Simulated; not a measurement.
# V_O (site 1) (+2) in a 88-atom cell of Li5SbO5 (C2/m)

One charge state (+2) of a vacancy in Li5SbO5 (C2/m), run in a cell of 88 host atoms with 1 O taken out.

Program: an electronic-structure code. Level of theory: plane-wave PAW DFT, PBEsol; relaxation and single points of a defect supercell at fixed charge in a uniform background. Results are calculated unless marked as measured.

### Step 1. Starting point

The cell holds 87 atoms: 40 Li, 8 Sb and 39 O. Cell: a = 10.478 Å, b = 10.478 Å, c = 11.601 Å, α = 107.4°, β = 107.4°, γ = 45.2°. It derives from Li5SbO5 (space group C2/m). Nearest the centre at fractional (0.573, 0.573, 0.413): Li67 at 1.94 Å, Li68 at 1.95 Å, Sb82 at 1.98 Å, Li80 at 2.00 Å, Li25 at 2.05 Å, Li47 at 2.05 Å, O9 at 2.77 Å, O86 at 2.82 Å. The cell carries charge +2.

Known beforehand: the electronic dielectric constant, (3.28, 3.42, 3.24), and the static one, principal values (10.17, 11.71, 14.19), from a response run on this crystal (DFPT, PBEsol) at that run's own cell.

The cell's shortest repeat is 8.1 Å.

### Step 2. Relaxation, PBEsol

Each atom starts 0.05 Å or so off its site in a random direction: a symmetric start keeps its symmetry, and would miss off-centre moves and Jahn–Teller distortions. Forces are taken at one point at (¼, ¼, ¼). The cell holds 2 electrons fewer than the neutral one, with a uniform background that keeps it neutral on the whole.

File qp2.relax/input.yaml:

```yaml
crystal:
  lattice:
    - [9.67252098, -4.02857631, -0.00426999]
    - [9.67252098, 4.02857631, -0.00426999]
    - [-3.76185093, 0.0, 10.97365032]
  atoms:
    - { symbol: Li, position: [0.14416166, 0.14416166, 0.32854629] }
    - { symbol: Li, position: [0.0, 0.0, 0.25] }
    - { symbol: Li, position: [0.34427385, 0.34427385, 0.43001391] }
    - { symbol: Li, position: [0.15572615, 0.15572615, 0.06998609] }
    - { symbol: Li, position: [0.35583834, 0.35583834, 0.17145371] }
    - { symbol: Sb, position: [0.0, 0.0, 0.0] }
    - { symbol: O, position: [0.07251339, 0.07251339, 0.41288109] }
    - { symbol: O, position: [0.25, 0.25, 0.0] }
    - { symbol: O, position: [0.42104472, 0.42104472, 0.34073076] }
    - { symbol: O, position: [0.07895528, 0.07895528, 0.15926924] }
    - { symbol: O, position: [0.42748661, 0.42748661, 0.08711891] }
    - { symbol: Li, position: [0.14416166, 0.14416166, 0.82854629] }
    - { symbol: Li, position: [0.0, 0.0, 0.75] }
    - { symbol: Li, position: [0.34427385, 0.34427385, 0.93001391] }
    - { symbol: Li, position: [0.15572615, 0.15572615, 0.56998609] }
    - { symbol: Li, position: [0.35583834, 0.35583834, 0.67145371] }
    - { symbol: Sb, position: [0.0, 0.0, 0.5] }
    - { symbol: O, position: [0.07251339, 0.07251339, 0.91288109] }
    - { symbol: O, position: [0.25, 0.25, 0.5] }
    - { symbol: O, position: [0.42104472, 0.42104472, 0.84073076] }
    - { symbol: O, position: [0.07895528, 0.07895528, 0.65926924] }
    - { symbol: O, position: [0.42748661, 0.42748661, 0.58711891] }
    - { symbol: Li, position: [0.14416166, 0.64416166, 0.32854629] }
    - { symbol: Li, position: [0.0, 0.5, 0.25] }
    - { symbol: Li, position: [0.34427385, 0.84427385, 0.43001391] }
    - { symbol: Li, position: [0.15572615, 0.65572615, 0.06998609] }
    - { symbol: Li, position: [0.35583834, 0.85583834, 0.17145371] }
    - { symbol: Sb, position: [0.0, 0.5, 0.0] }
    - { symbol: O, position: [0.07251339, 0.57251339, 0.41288109] }
    - { symbol: O, position: [0.25, 0.75, 0.0] }
    - { symbol: O, position: [0.42104472, 0.92104472, 0.34073076] }
    - { symbol: O, position: [0.07895528, 0.57895528, 0.15926924] }
    - { symbol: O, position: [0.42748661, 0.92748661, 0.08711891] }
    - { symbol: Li, position: [0.14416166, 0.64416166, 0.82854629] }
    - { symbol: Li, position: [0.0, 0.5, 0.75] }
    - { symbol: Li, position: [0.34427385, 0.84427385, 0.93001391] }
    - { symbol: Li, position: [0.15572615, 0.65572615, 0.56998609] }
    - { symbol: Li, position: [0.35583834, 0.85583834, 0.67145371] }
    - { symbol: Sb, position: [0.0, 0.5, 0.5] }
    - { symbol: O, position: [0.07251339, 0.57251339, 0.91288109] }
    - { symbol: O, position: [0.25, 0.75, 0.5] }
    - { symbol: O, position: [0.42104472, 0.92104472, 0.84073076] }
    - { symbol: O, position: [0.07895528, 0.57895528, 0.65926924] }
    - { symbol: O, position: [0.42748661, 0.92748661, 0.58711891] }
    - { symbol: Li, position: [0.64416166, 0.14416166, 0.32854629] }
    - { symbol: Li, position: [0.5, 0.0, 0.25] }
    - { symbol: Li, position: [0.84427385, 0.34427385, 0.43001391] }
    - { symbol: Li, position: [0.65572615, 0.15572615, 0.06998609] }
    - { symbol: Li, position: [0.85583834, 0.35583834, 0.17145371] }
    - { symbol: Sb, position: [0.5, 0.0, 0.0] }
    - { symbol: O, position: [0.57251339, 0.07251339, 0.41288109] }
    - { symbol: O, position: [0.75, 0.25, 0.0] }
    - { symbol: O, position: [0.92104472, 0.42104472, 0.34073076] }
    - { symbol: O, position: [0.57895528, 0.07895528, 0.15926924] }
    - { symbol: O, position: [0.92748661, 0.42748661, 0.08711891] }
    - { symbol: Li, position: [0.64416166, 0.14416166, 0.82854629] }
    - { symbol: Li, position: [0.5, 0.0, 0.75] }
    - { symbol: Li, position: [0.84427385, 0.34427385, 0.93001391] }
    - { symbol: Li, position: [0.65572615, 0.15572615, 0.56998609] }
    - { symbol: Li, position: [0.85583834, 0.35583834, 0.67145371] }
    - { symbol: Sb, position: [0.5, 0.0, 0.5] }
    - { symbol: O, position: [0.57251339, 0.07251339, 0.91288109] }
    - { symbol: O, position: [0.75, 0.25, 0.5] }
    - { symbol: O, position: [0.92104472, 0.42104472, 0.84073076] }
    - { symbol: O, position: [0.57895528, 0.07895528, 0.65926924] }
    - { symbol: O, position: [0.92748661, 0.42748661, 0.58711891] }
    - { symbol: Li, position: [0.64416166, 0.64416166, 0.32854629] }
    - { symbol: Li, position: [0.5, 0.5, 0.25] }
    - { symbol: Li, position: [0.84427385, 0.84427385, 0.43001391] }
    - { symbol: Li, position: [0.65572615, 0.65572615, 0.06998609] }
    - { symbol: Li, position: [0.85583834, 0.85583834, 0.17145371] }
    - { symbol: Sb, position: [0.5, 0.5, 0.0] }
    - { symbol: O, position: [0.75, 0.75, 0.0] }
    - { symbol: O, position: [0.92104472, 0.92104472, 0.34073076] }
    - { symbol: O, position: [0.57895528, 0.57895528, 0.15926924] }
    - { symbol: O, position: [0.92748661, 0.92748661, 0.08711891] }
    - { symbol: Li, position: [0.64416166, 0.64416166, 0.82854629] }
    - { symbol: Li, position: [0.5, 0.5, 0.75] }
    - { symbol: Li, position: [0.84427385, 0.84427385, 0.93001391] }
    - { symbol: Li, position: [0.65572615, 0.65572615, 0.56998609] }
    - { symbol: Li, position: [0.85583834, 0.85583834, 0.67145371] }
    - { symbol: Sb, position: [0.5, 0.5, 0.5] }
    - { symbol: O, position: [0.57251339, 0.57251339, 0.91288109] }
    - { symbol: O, position: [0.75, 0.75, 0.5] }
    - { symbol: O, position: [0.92104472, 0.92104472, 0.84073076] }
    - { symbol: O, position: [0.57895528, 0.57895528, 0.65926924] }
    - { symbol: O, position: [0.92748661, 0.92748661, 0.58711891] }
  host:
    repeats: [2, 2, 2]
    atoms:
      - { symbol: Li, position: [0.28832333, 0.28832333, 0.65709259] }
      - { symbol: Li, position: [0.0, 0.0, 0.5] }
      # ... 9 more atoms of the perfect host
total_charge: 2
basis:
  ecutwfc: 420
  xc_grid: 2
hamiltonian:
  xc: pbesol
kpoints:
  mp_grid: { grid: [1, 1, 1], shift: [0.25, 0.25, 0.25] }
scf:
  occupations: { method: fixed }
  max_iter: 100
output:
  forces: true
  charged_corrections:
    epsilon: [3.28, 3.42, 3.24]
    static_epsilon: [[14.06, 0.0, 0.71], [0.0, 11.71, 0.0], [0.71, 0.0, 10.3]]
    defect_position: [0.572513, 0.572513, 0.412881]
relax:
  f_tol: 0.02
  max_steps: 80
  random_displacement: { amplitude: 0.05, seed: 631 }
checkpoint:
  write: "../qp2.relax.run"
  compress: false
  write_wavefunctions: true
  write_every: 100000
```

Command:

```console
> dft run input.yaml --threads 4 --pin off --max-ram 7536MiB --backend cpu --events-out ev --progress --plain --runs-dir out
```

Numbers of over 12 decimals in the logs are rounded to 6 here.

What it wrote:

```text
[... repeated set-up lines and file paths are left out, and long positions are rounded to six places ...]
Engine: dft, aarch64-unknown-linux-gnu
Pseudopotentials: kind: paw
Pseudopotential: Li, paw, valence charge 3, recommended cutoff 420 eV (normal), Li.paw
Pseudopotential: Sb, paw, valence charge 15, recommended cutoff 420 eV (normal), Sb.paw
Pseudopotential: O, paw, valence charge 6, recommended cutoff 420 eV (normal), O.paw
Functional definition: PBEsol
  exchange = pbesol_x
  correlation = pbesol_c
Crystal: 87 atoms, lattice volume = 855.080 Å³
Basis set: ecut = 420 eV, 16739 PW (Γ), exchange–correlation on 144×144×160 points (8 copies of the dense FFT grid, shifted against one another)
Bands: 323, of which v1, the nominal top of the filled ones, is band 236 counted from 1 (235 counted from 0)
Symmetry: 1 space group operations
k-points: 1
Non-local potential: Li, projectors of the file, l = 0: 3, l = 1: 2, l = 2: 1
Non-local potential: Sb, projectors of the file, l = 0: 2, l = 1: 2, l = 2: 2, l = 3: 2
Non-local potential: O, projectors of the file, l = 0: 2, l = 1: 2, l = 2: 1
PAW form: soft (Blöchl's): semilocal exchange-correlation on the pseudo side does not see the compensation charge
PAW frozen core: Sb, regenerated for the run's functional, and the local potential with it (the file was generated under x = pbe(κ = 0.804, μ = 0.219515), c = pbe(β = 0.066725))
PAW frozen core: O, regenerated for the run's functional, and the local potential with it (the file was generated under x = pbe(κ = 0.804, μ = 0.219515), c = pbe(β = 0.066725))
PAW one-centre angular grid: Li, 110 points (default); XC on 64 Gauss nodes
PAW one-centre angular grid: Sb, 590 points (default); XC on 64 Gauss nodes
PAW one-centre angular grid: O, 110 points (default); XC on 64 Gauss nodes
Initial density: superposition of atomic densities (neutral atoms scaled as one to the charged cell's electrons: chi_scale 0, normalization atom), corrected by the library's trained network
Initial wavefunctions: pseudopotential atomic-orbital guess
Functional: x = pbesol(κ = 0.804, μ = 0.123457), c = pbesol(β = 0.046)
SCF iter   1: F=—  HF=-81333.915394 eV  |F-HF|=—  |Δ(HF+E_count)|=         —  Δρ=1.34e-2  dr2=4.74e0  ethr=1.77e-3  ⟨swp⟩=4.0  Hψ=1020  notcnv=0  defer=84
preconditioner: auto → Resta (q_TF=auto, 2.471 Å⁻¹)  ε∞=3.2  [insulator: Δε(μ)=1.494 eV  Ē_g=15.107 eV  n_scr=210 (ndim 8)  ℏωp=22.4 eV  f_vac=0.085  ε∞_Penn≈3.2]
SCF iter   2: F=—  HF=-81332.655709 eV  |F-HF|=—  |Δ(HF+E_count)|=    1.26e0  Δρ=6.84e-3  dr2=1.01e0  ethr=1.00e-3  ⟨swp⟩=3.0  Hψ=534  notcnv=0  defer=83
SCF iter   3: F=—  HF=-81332.606933 eV  |F-HF|=—  |Δ(HF+E_count)|=   4.88e-2  Δρ=2.25e-2  dr2=1.09e1  ethr=2.13e-4  ⟨swp⟩=4.0  Hψ=441  notcnv=0  defer=85  recentre
SCF iter   4: F=—  HF=-81332.544359 eV  |F-HF|=—  |Δ(HF+E_count)|=   6.26e-2  Δρ=6.62e-3  dr2=7.27e-1  ethr=2.13e-4  ⟨swp⟩=3.0  Hψ=354  notcnv=0  defer=85
SCF iter   5: F=—  HF=-81332.431130 eV  |F-HF|=—  |Δ(HF+E_count)|=   1.13e-1  Δρ=3.60e-3  dr2=2.41e-1  ethr=1.54e-4  ⟨swp⟩=2.0  Hψ=244  notcnv=0  defer=85
SCF iter   6: F=—  HF=-81332.404180 eV  |F-HF|=—  |Δ(HF+E_count)|=   2.70e-2  Δρ=2.44e-3  dr2=1.24e-1  ethr=5.10e-5  ⟨swp⟩=2.0  Hψ=333  notcnv=0  defer=85
SCF iter   7: F=—  HF=-81332.392678 eV  |F-HF|=—  |Δ(HF+E_count)|=   1.15e-2  Δρ=1.48e-3  dr2=4.20e-2  ethr=2.63e-5  ⟨swp⟩=2.0  Hψ=244  notcnv=0  defer=85
SCF iter   8: F=—  HF=-81332.388326 eV  |F-HF|=—  |Δ(HF+E_count)|=   4.35e-3  Δρ=5.60e-4  dr2=5.67e-3  ethr=8.90e-6  ⟨swp⟩=2.0  Hψ=350  notcnv=0  defer=85
SCF iter   9: F=—  HF=-81332.387559 eV  |F-HF|=—  |Δ(HF+E_count)|=   7.67e-4  Δρ=5.50e-4  dr2=5.98e-3  ethr=1.20e-6  ⟨swp⟩=2.0  Hψ=252  notcnv=0  defer=83
SCF iter  10: F=—  HF=-81332.387428 eV  |F-HF|=—  |Δ(HF+E_count)|=   1.32e-4  Δρ=2.68e-4  dr2=6.36e-4  ethr=1.20e-6  ⟨swp⟩=1.0  Hψ=323  notcnv=0  defer=83
SCF iter  11: F=—  HF=-81332.387403 eV  |F-HF|=—  |Δ(HF+E_count)|=   2.43e-5  Δρ=2.78e-4  dr2=1.67e-3  ethr=1.35e-7  ⟨swp⟩=2.0  Hψ=386  notcnv=0  defer=83  recentre
SCF iter  12: F=—  HF=-81332.387340 eV  |F-HF|=—  |Δ(HF+E_count)|=   6.28e-5  Δρ=1.35e-4  dr2=2.10e-4  ethr=1.35e-7  ⟨swp⟩=2.0  Hψ=348  notcnv=0  defer=83
SCF iter  13: F=—  HF=-81332.387322 eV  |F-HF|=—  |Δ(HF+E_count)|=   1.89e-5  Δρ=3.47e-5  dr2=1.49e-5  ethr=4.45e-8  ⟨swp⟩=2.0  Hψ=271  notcnv=0  defer=83
SCF iter  14: F=—  HF=-81332.387322 eV  |F-HF|=—  |Δ(HF+E_count)|=   7.61e-7  Δρ=2.47e-5  dr2=1.24e-5  ethr=2.12e-9  ⟨swp⟩=3.0  Hψ=719  notcnv=0
SCF iter  15: F=-81332.387321 eV  HF=-81332.387322 eV  |F-HF|=1.37e-6  |Δ(HF+E_count)|=   3.02e-7  Δρ=9.31e-6  dr2=1.65e-6  ethr=2.12e-9  ⟨swp⟩=2.0  Hψ=685  notcnv=0
SCF 1 converged in 15 iterations: F = -81332.387321 eV  dr2 = 1.65e-6
  greatest PAW one-centre occupation: 1.000 electrons in one spin orbital (limit 2), on the Li atom at site 25 (counted from 0), in its partial waves of l = 0
relax step   1: F+E_penalty+E_count = -81332.38732063 eV  Δ(F+E_penalty+E_count) = +0.000e0 eV  max|allowed force component| = 4.336e0 eV/Å  Δτ_max = 0.0000 Å  (15 SCF iters, dr2 threshold 1.00e-5 eV, accepted)
[... the SCF cycles and remarks between the steps are left out from here to the last step ...]
relax step   2: F+E_penalty+E_count = -81334.75536157 eV  Δ(F+E_penalty+E_count) = -2.368e0 eV  max|allowed force component| = 1.254e0 eV/Å  Δτ_max = 0.1948 Å  (8 SCF iters, dr2 threshold 1.00e-4 eV, accepted)
relax step   3: F+E_penalty+E_count = -81335.50400046 eV  Δ(F+E_penalty+E_count) = -7.486e-1 eV  max|allowed force component| = 1.898e0 eV/Å  Δτ_max = 0.1949 Å  (7 SCF iters, dr2 threshold 9.83e-5 eV, accepted)
relax step   4: F+E_penalty+E_count = -81335.68539386 eV  Δ(F+E_penalty+E_count) = -1.814e-1 eV  max|allowed force component| = 2.237e-1 eV/Å  Δτ_max = 0.0700 Å  (6 SCF iters, dr2 threshold 1.00e-4 eV, accepted)
relax step   5: F+E_penalty+E_count = -81335.66226451 eV  Δ(F+E_penalty+E_count) = +2.313e-2 eV  max|allowed force component| = 3.466e-1 eV/Å  Δτ_max = 0.1628 Å  (9 SCF iters, dr2 threshold 3.13e-6 eV, rejected (line search))
relax step   6: F+E_penalty+E_count = -81335.75578902 eV  Δ(F+E_penalty+E_count) = -7.040e-2 eV  max|allowed force component| = 7.148e-2 eV/Å  Δτ_max = 0.0814 Å  (10 SCF iters, accepted)
relax step   7: F+E_penalty+E_count = -81335.76346742 eV  Δ(F+E_penalty+E_count) = -7.678e-3 eV  max|allowed force component| = 3.448e-2 eV/Å  Δτ_max = 0.0783 Å  (9 SCF iters, accepted)
SCF iter   1: F=—  HF=-81335.766893 eV  |F-HF|=—  |Δ(HF+E_count)|=         —  Δρ=1.35e-3  dr2=8.26e-3  ethr=1.93e-5  ⟨swp⟩=5.0  Hψ=590  notcnv=0  defer=85
SCF iter   2: F=—  HF=-81335.765840 eV  |F-HF|=—  |Δ(HF+E_count)|=   1.05e-3  Δρ=7.20e-4  dr2=2.62e-3  ethr=1.75e-6  ⟨swp⟩=2.0  Hψ=528  notcnv=0  defer=85
SCF iter   3: F=—  HF=-81335.765771 eV  |F-HF|=—  |Δ(HF+E_count)|=   6.92e-5  Δρ=4.21e-4  dr2=1.32e-3  ethr=5.55e-7  ⟨swp⟩=2.0  Hψ=478  notcnv=0  defer=83
SCF iter   4: F=—  HF=-81335.765502 eV  |F-HF|=—  |Δ(HF+E_count)|=   2.68e-4  Δρ=7.11e-5  dr2=3.11e-5  ethr=2.80e-7  ⟨swp⟩=2.0  Hψ=398  notcnv=0  defer=82
SCF iter   5: F=—  HF=-81335.764991 eV  |F-HF|=—  |Δ(HF+E_count)|=   5.11e-4  Δρ=4.02e-5  dr2=1.05e-5  ethr=6.58e-9  ⟨swp⟩=2.0  Hψ=447  notcnv=0  defer=82
SCF iter   6: F=—  HF=-81335.764992 eV  |F-HF|=—  |Δ(HF+E_count)|=   6.94e-7  Δρ=1.35e-5  dr2=1.15e-6  ethr=2.23e-9  ⟨swp⟩=2.0  Hψ=397  notcnv=0  defer=82
SCF iter   7: F=—  HF=-81335.764993 eV  |F-HF|=—  |Δ(HF+E_count)|=   8.18e-7  Δρ=5.97e-6  dr2=2.76e-7  ethr=2.44e-10  ⟨swp⟩=2.0  Hψ=396  notcnv=0  defer=82
SCF iter   8: F=-81335.764993 eV  HF=-81335.764993 eV  |F-HF|=2.90e-8  |Δ(HF+E_count)|=   7.25e-8  Δρ=1.88e-6  dr2=2.99e-8  ethr=2.12e-11  ⟨swp⟩=4.0  Hψ=935  notcnv=0
SCF 8 converged in 8 iterations: F = -81335.764993 eV  dr2 = 2.99e-8
relax step   8: F+E_penalty+E_count = -81335.76499261 eV  Δ(F+E_penalty+E_count) = -1.525e-3 eV  max|allowed force component| = 1.490e-2 eV/Å  Δτ_max = 0.0431 Å  (8 SCF iters, accepted)
NSCF: frozen V_eff on 1 k-points
the band table was solved once a step of the walk had ended and its energy, with any forces and stress, was formed, with the checks that follow a solve (1500 applications of the Hamiltonian). They found nothing against the state; [...]
SCF converged after 8 iterations
Free energy (F): -81335.764993 eV
Harris-Foulkes:  -81335.764993 eV  (|F-HF|=2.90e-8)
Internal energy: -81335.764993 eV  (E = F + TS)
E sigma→0 (E₀):  -81335.764993 eV
Fermi energy:    4.951390 eV
--- Per-component energies (eV) ---
  E_band       = -5109.833314
  E_kinetic    = 9429.579371
  E_local      = -36200.046957  (includes V_loc(G=0)·N_el)
  E_nonlocal   = 3548.507009
  E_hartree    = 14529.651990
  E_xc         = -4389.785094
  E_vxc        = -5005.371538  (∫ρ·V_xc dr)
  E_paw        = -42801.049012  (= ΣΔE_a)
  E_vpaw       = -5941.902005  (= ΣTr[D̂ρ^β])
  E_aug_tail   = 0.095757  (compensation charges beyond the density's cutoff)
  E_ewald      = -25456.749141
  E_core_change = 4.031085  (= ΣΔE_core)
  E_smearing   = -0.000000  (= −TS)
  E_closure    = 0.000000  (closes the sum)
  E_deformation_potential = 32.730179  (in the stress; not in F)
  Σ components = -81335.764993   (vs F -81335.764993, Δ=0.00e0)
--- Forces (eV/Å), atoms counted from 1 ---
  atom   1  Li    -0.00104584    -0.00010444    -0.00229722
  atom   2  Li     0.00053756    -0.00017429     0.00053736
  [... 6 atoms left out ...]
  atom   9  O     -0.00065650    -0.00002765    -0.00366967
  [... 15 atoms left out ...]
  atom  25  Li     0.00073101     0.00150360     0.00314067
  [... 15 atoms left out ...]
  atom  41  O     -0.00215336    -0.00230556     0.00287627
  [... 5 atoms left out ...]
  atom  47  Li     0.00098655    -0.00154433     0.00211169
  [... 15 atoms left out ...]
  atom  63  O     -0.00255639     0.00431536     0.00152667
  [... 3 atoms left out ...]
  atom  67  Li     0.00193996    -0.00004872    -0.00100542
  atom  68  Li     0.00342563    -0.00009475    -0.00352700
  [... 11 atoms left out ...]
  atom  80  Li    -0.00208818    -0.00021178     0.00187321
  [... 1 atom left out ...]
  atom  82  Sb     0.00428103    -0.00003424     0.00874287
  [... 3 atoms left out ...]
  atom  86  O     -0.00332764    -0.00046007     0.00053166
  [... 1 atom left out ...]
  max |Σ_I F_I| component: 3.04e-5 eV/Å
--- Charged-cell corrections in eV (Makov–Payne, q = +2.000 e, ε = [[14.060, 0.000, 0.710], [0.000, 11.710, 0.000], [0.710, 0.000, 10.300]]) ---
  F (periodic)     = -81335.764993  (uncorrected; the corrections below are reported, never added to it)
  E_corr1          = +0.696501  (monopole, q²α_M/2ε̄L, of the cell on which ε is isotropic)
  F Makov-Payne    = -81335.068492  (F + E_corr1; no measured alignment; for a localised charge, not one spread in a band: unchecked)
  no potential alignment in this run, which stands beside a crystal: run the host's input off dft write-host-input, and read the two finished runs by dft place-levels (neither reads a slab, a wire or a sheet, whose cell leaves a vacuum)
--- Band table (eV) ---
  k-point 0: bands = ["-37.7832", "-37.6260", "-37.6249", "-37.6021", [... 315 left out ...] "17.0698", "17.1387", "17.1633", "17.1746"]
--- Relaxed structure (8 steps of the walk, 7 accepted, 0 SCFs on fresh bases) ---
  F+E_penalty+E_count = -81335.76499261 eV   max|allowed force component| = 1.490e-2 eV/Å
  atoms:
    - { symbol: Li, position: [0.142311, 0.143562, 0.321825] }
    - { symbol: Li, position: [-0.000330, 6.796534630921364e-5, 0.247080] }
    [... 6 atoms left out ...]
    - { symbol: O, position: [0.435333, 0.436576, 0.339103] }
    [... 15 atoms left out ...]
    - { symbol: Li, position: [0.323173, 0.872380, 0.432220] }
    [... 15 atoms left out ...]
    - { symbol: O, position: [0.266612, 0.752535, 0.490844] }
    [... 5 atoms left out ...]
    - { symbol: Li, position: [0.871169, 0.324339, 0.432281] }
    [... 15 atoms left out ...]
    - { symbol: O, position: [0.751341, 0.267677, 0.490829] }
    [... 3 atoms left out ...]
    - { symbol: Li, position: [0.658849, 0.660022, 0.315672] }
    - { symbol: Li, position: [0.492567, 0.494905, 0.233190] }
    [... 11 atoms left out ...]
    - { symbol: Li, position: [0.665669, 0.666887, 0.596033] }
    [... 1 atom left out ...]
    - { symbol: Sb, position: [0.494128, 0.495296, 0.509583] }
    [... 3 atoms left out ...]
    - { symbol: O, position: [0.580581, 0.581657, 0.651701] }
    [... 1 atom left out ...]
```

Wall time 1.8 min (4 threads of Arm Neoverse V2, shared host); peak memory 1.9 GiB.

The steps of the relaxation:

| step | energy less that of the first step (eV) | largest force component (eV/Å) |
| --- | --- | --- |
| 1 | 0.0000 | 4.3362 |
| 2 | -2.3680 | 1.2539 |
| 3 | -3.1167 | 1.8982 |
| 4 | -3.2981 | 0.2237 |
| 5 | -3.2749 | 0.3466 |
| 6 | -3.3685 | 0.0715 |
| 7 | -3.3761 | 0.0345 |
| 8 | -3.3777 | 0.0149 |

Relaxation step 5 was tried and not accepted.

The atoms that moved most (Å, from the sites as typed, ahead of the random displacement, the mean shift of all atoms taken out):

| atom | dx | dy | dz | length |
| --- | --- | --- | --- | --- |
| Li67 | 0.340 | 0.000 | -0.140 | 0.368 |
| Li80 | 0.103 | 0.000 | 0.287 | 0.305 |
| O9 | 0.291 | 0.000 | -0.017 | 0.292 |
| O41 | 0.216 | -0.062 | -0.099 | 0.246 |
| O63 | 0.215 | 0.061 | -0.099 | 0.245 |
| O84 | 0.037 | 0.000 | -0.227 | 0.230 |
| Li25 | 0.056 | 0.193 | 0.026 | 0.203 |
| Li47 | 0.055 | -0.193 | 0.026 | 0.203 |

The largest force component ends at 0.0149 eV/Å, within the tolerance of 0.02 eV/Å. The energy fell by 3.38 eV, counted from the randomly displaced start.

Neighbours of the ideal centre at the end:

| atom | distance (Å) |
| --- | --- |
| Li68 | 2.146 |
| Sb82 | 2.149 |
| Li47 | 2.252 |
| Li25 | 2.261 |
| Li80 | 2.303 |
| Li67 | 2.309 |
| O9 | 2.499 |
| O63 | 2.611 |
| O41 | 2.617 |

(Part 1 of 2 ends here.)

[Logs are printed without paths, hosts, clocks, repeated set-up lines and the standing remarks that a program may print on its own settings, such as how far it seeks lower states.]

[Hosts, paths, dates, database ids (printed as entryN), source tags and the programs' standing remarks are cut or masked in the printed files.]

[A defect's name tells the site on which it was built; relaxed atoms can leave that site.]

[For some hosts the program warned that the k-mesh of the response run may be too coarse for force constants and the static dielectric constant; such warnings are not shown here.]
